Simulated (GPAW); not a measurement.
# PbSe (Clausthalite): what the settings do to the optical spectrum, part 2 of 2

Settings are changed, step by step, from a base run on PbSe (Clausthalite).

GPAW 26.7.0; DFT, PBE, plane-wave PAW (GPAW data sets), scalar-relativistic, RPA, optical limit.

So far. Step 6 (Scissors of 0.8 eV): The most distinct maxima of the Im ε (base run) lie at 0.24 and 2.39 eV, the highest at 2.39 eV.  Step 7 (Scissors of 1.2 eV): ε∞ goes from 27.4 to 15.6, at about the same cost with the bands' step included (this step alone took 21 s, against 21 s).

## Step 8: Scissors of 1.6 eV (continued)

The runs together. The Im ε by photon energy; read off at these points:

| photon energy (eV) | base run | scissors of 1.6 eV |
| --- | --- | --- |
| 0.000 | 0 | 0 |
| 0.250 | 7.95 | 0.0828 |
| 0.500 | 2.57 | 0.176 |
| 0.750 | 1.89 | 0.295 |
| 1.000 | 3.60 | 0.475 |
| 1.250 | 8.97 | 0.818 |
| 1.500 | 11.1 | 1.80 |
| 1.750 | 11.9 | 6.71 |
| 2.000 | 21.2 | 5.04 |
| 2.250 | 40.1 | 2.36 |
| 2.394 | 50.2 | 2.43 |
| 2.500 | 43.5 | 2.93 |
| 2.750 | 22.0 | 7.33 |
| 3.000 | 16.5 | 11.1 |
| 3.250 | 18.6 | 11.6 |
| 3.500 | 17.5 | 16.4 |
| 3.750 | 13.6 | 28.6 |
| 4.000 | 7.00 | 50.3 |
| 4.250 | 5.93 | 28.3 |
| 4.500 | 4.99 | 18.2 |
| 4.750 | 4.29 | 19.0 |
| 5.000 | 3.52 | 17.8 |
| 5.250 | 3.45 | 16.0 |
| 5.500 | 3.05 | 9.21 |
| 5.750 | 2.65 | 6.35 |
| 6.000 | 2.40 | 5.21 |
| 6.250 | 2.59 | 5.02 |
| 6.500 | 2.36 | 3.71 |
| 6.750 | 2.31 | 3.66 |
| 7.000 | 2.64 | 3.22 |
| 7.250 | 2.19 | 2.95 |
| 7.500 | 2.32 | 2.55 |
| 7.750 | 2.83 | 2.49 |
| 8.000 | 2.79 | 2.51 |
| 8.250 | 2.44 | 2.38 |
| 8.500 | 2.49 | 2.61 |
| 8.750 | 2.12 | 2.34 |
| 9.000 | 1.97 | 2.32 |
| 9.250 | 1.81 | 2.68 |
| 9.500 | 1.57 | 2.87 |
| 9.750 | 1.63 | 2.76 |
| 10.000 | 1.69 | 2.48 |
| 10.250 | 1.31 | 2.34 |
| 10.500 | 1.32 | 2.04 |
| 10.750 | 1.29 | 1.95 |
| 11.000 | 1.29 | 1.66 |
| 11.250 | 1.09 | 1.66 |
| 11.500 | 1.16 | 1.76 |
| 11.750 | 1.21 | 1.49 |
| 12.000 | 1.06 | 1.31 |
| 12.250 | 1.03 | 1.36 |
| 12.500 | 0.963 | 1.33 |
| 12.750 | 0.935 | 1.26 |
| 13.000 | 1.07 | 1.07 |
| 13.250 | 0.969 | 1.29 |
| 13.500 | 0.868 | 1.13 |
| 13.750 | 0.593 | 1.06 |

ε∞ goes from 27.4 to 14.0, at about the same cost with the bands' step included (this step alone took 21 s, against 21 s).

The most distinct maxima of the Im ε (base run) lie at 0.24 and 2.39 eV, the highest at 2.39 eV. 

## Step 9: Scissors of 2 eV

File df.py:

```python
from gpaw.response.df import DielectricFunction

df = DielectricFunction('full.gpw', frequencies={'type': 'nonlinear', 'domega0': 0.03, 'omega2': 8},
                        ecut=50,
                        eta=0.15,
                        nbands=38,
                        eshift=2.0,
                        txt='df.txt')
for direction in ['x']:
    df.get_dielectric_function(xc='RPA', direction=direction, filename=f'df_{direction}.csv')
```

Run with:

```console
$ OMP_NUM_THREADS=1 python df.py
```

Log:

```text
Using integrator: PointIntegrator
NonLinearFrequencyDescriptor(from 0.000 to 49.845 eV, 465 points)
Nonperiodic BCs:  [False False False]
Using integrator: PointIntegrator
NonLinearFrequencyDescriptor(from 0.000 to 49.845 eV, 465 points)
Nonperiodic BCs:  [False False False]

Calculating chi0 body with:
    Ground state adapter containing:
    Number of spins: 1
    Number of kpoints: 1000
    Number of irreducible kpoints: 47
    Number of completely occupied states: 10
    Number of partially occupied states: 10

    Linear response parametrization:
    q_c: [0.0, 0.0, 0.0]
[...]
Calculating chi0 optical extensions with:
    Ground state adapter containing:
    Number of spins: 1
    Number of kpoints: 1000
    Number of irreducible kpoints: 47
    Number of completely occupied states: 10
    Number of partially occupied states: 10

    Linear response parametrization:
    Number of frequency points: 465
    Planewave cutoff: 50.0
    Number of bands: 38
    Number of planewaves: 59
    Broadening (eta): 0.15
Integrating chi0 head and wings.

Symmetries of q_c:
    Direct symmetries (Uq -> q): 48
    Indirect symmetries (TUq -> q): 0
In total 48 allowed symmetries.

47 groups of equivalent kpoints. 95.3% reduction.

Integral kind: spectral function wings
```

The job ended after 21 s (1 thread of Arm Neoverse N1, shared host; peak memory 0.3 GiB).

Numbers from this step:

* electronic dielectric constant ε∞, mean over x, y and z (by symmetry where fewer were run): 12.83
* main peak of Im epsilon, first axis: 4.392 eV

The Im ε has structure finer than the step of the table below, so its rows give means over 0.5 eV, whole bins alone (the curve runs from 0 to 14.0 eV). Peaks (eV: height): base run 0.24: 7.99, 2.39: 50.2; scissors of 2 eV 2.24: 9.16, 4.38: 50.6.

The runs together. Im ε against photon energy; means over each step:

| photon energy (eV) | base run | scissors of 2 eV |
| --- | --- | --- |
| 0.5 | 3.56 | 0.117 |
| 1.0 | 4.42 | 0.281 |
| 1.5 | 10.9 | 0.664 |
| 2.0 | 21.8 | 3.88 |
| 2.5 | 39.1 | 4.28 |
| 3.0 | 18.4 | 4.80 |
| 3.5 | 16.9 | 11.2 |
| 4.0 | 8.14 | 22.1 |
| 4.5 | 5.08 | 39.5 |
| 5.0 | 3.66 | 18.7 |
| 5.5 | 3.05 | 17.1 |
| 6.0 | 2.47 | 8.34 |
| 6.5 | 2.41 | 5.21 |
| 7.0 | 2.43 | 3.77 |
| 7.5 | 2.41 | 3.14 |
| 8.0 | 2.76 | 2.55 |
| 8.5 | 2.37 | 2.47 |
| 9.0 | 1.96 | 2.50 |
| 9.5 | 1.64 | 2.47 |
| 10.0 | 1.59 | 2.83 |
| 10.5 | 1.30 | 2.44 |
| 11.0 | 1.26 | 2.02 |
| 11.5 | 1.15 | 1.69 |
| 12.0 | 1.08 | 1.64 |
| 12.5 | 0.966 | 1.35 |
| 13.0 | 1.02 | 1.30 |
| 13.5 | 0.823 | 1.19 |

ε∞ goes from 27.4 to 12.8, at about the same cost with the bands' step included (this step alone took 21 s, against 21 s).

## Step 10: Runs side by side

Times include the step that made the bands; memory is that of the last step alone.

Times are for 1 thread of Arm Neoverse N1, shared host. Results by setting:

| no. | run | electronic dielectric constant ε∞, mean over x, y and z (by symmetry where fewer were run) | time | memory (GiB) |
| --- | --- | --- | --- | --- |
| 1 | dielectric function, RPA | 27.40 | 3 min | 0.3 |
| 2 | scissors of 0.4 eV | 21.01 | 3 min | 0.3 |
| 3 | scissors of 0.8 eV | 17.72 | 3 min | 0.3 |
| 4 | scissors of 1.2 eV | 15.60 | 3 min | 0.3 |
| 5 | scissors of 1.6 eV | 14.04 | 3 min | 0.3 |
| 6 | scissors of 2 eV | 12.83 | 3 min | 0.3 |

## Step 11: Summary of results

* electronic dielectric constant ε∞, mean over x, y and z (by symmetry where fewer were run) (RPA): 27.4

ε∞ moves most in “scissors of 2 eV” (-53 %), “scissors of 1.6 eV” (-49 %) and “scissors of 1.2 eV” (-43 %). On the mesh the gap is 0.24 eV and the least direct gap 0.24 eV. Across the runs of step 10 the electronic dielectric constant ε∞, mean over x, y and z (by symmetry where fewer were run) runs from 12.8 (scissors of 2 eV) to 27.4 (dielectric function, RPA). Excitons and phonon-assisted transitions are missing; PBE gaps are as a rule too small, which pulls the onset down and ε∞ up, while the missing spin-orbit coupling works the other way with such heavy atoms. Spin-orbit coupling is left out although heavy atoms are present. The gap is small and seen on the mesh alone; bands may touch between the points, and no carriers' term was added. In the base run the sum runs over mesh points 0.18 Å⁻¹ apart with no interpolation, so peaks are partly noise of the mesh; over so small a direct gap single mesh points weigh heavily, so ε∞, n and their changes from run to run can be far off.

[Machine, clock and banner lines and Python warnings are left out of the logs.]

[Logs are printed without paths, hosts, clocks, repeated set-up lines and the standing remarks that a program may print on its own settings, such as how far it seeks lower states.]

[Hosts, paths, dates, database ids (printed as entryN), source tags and the programs' standing remarks are cut or masked in the printed files.]
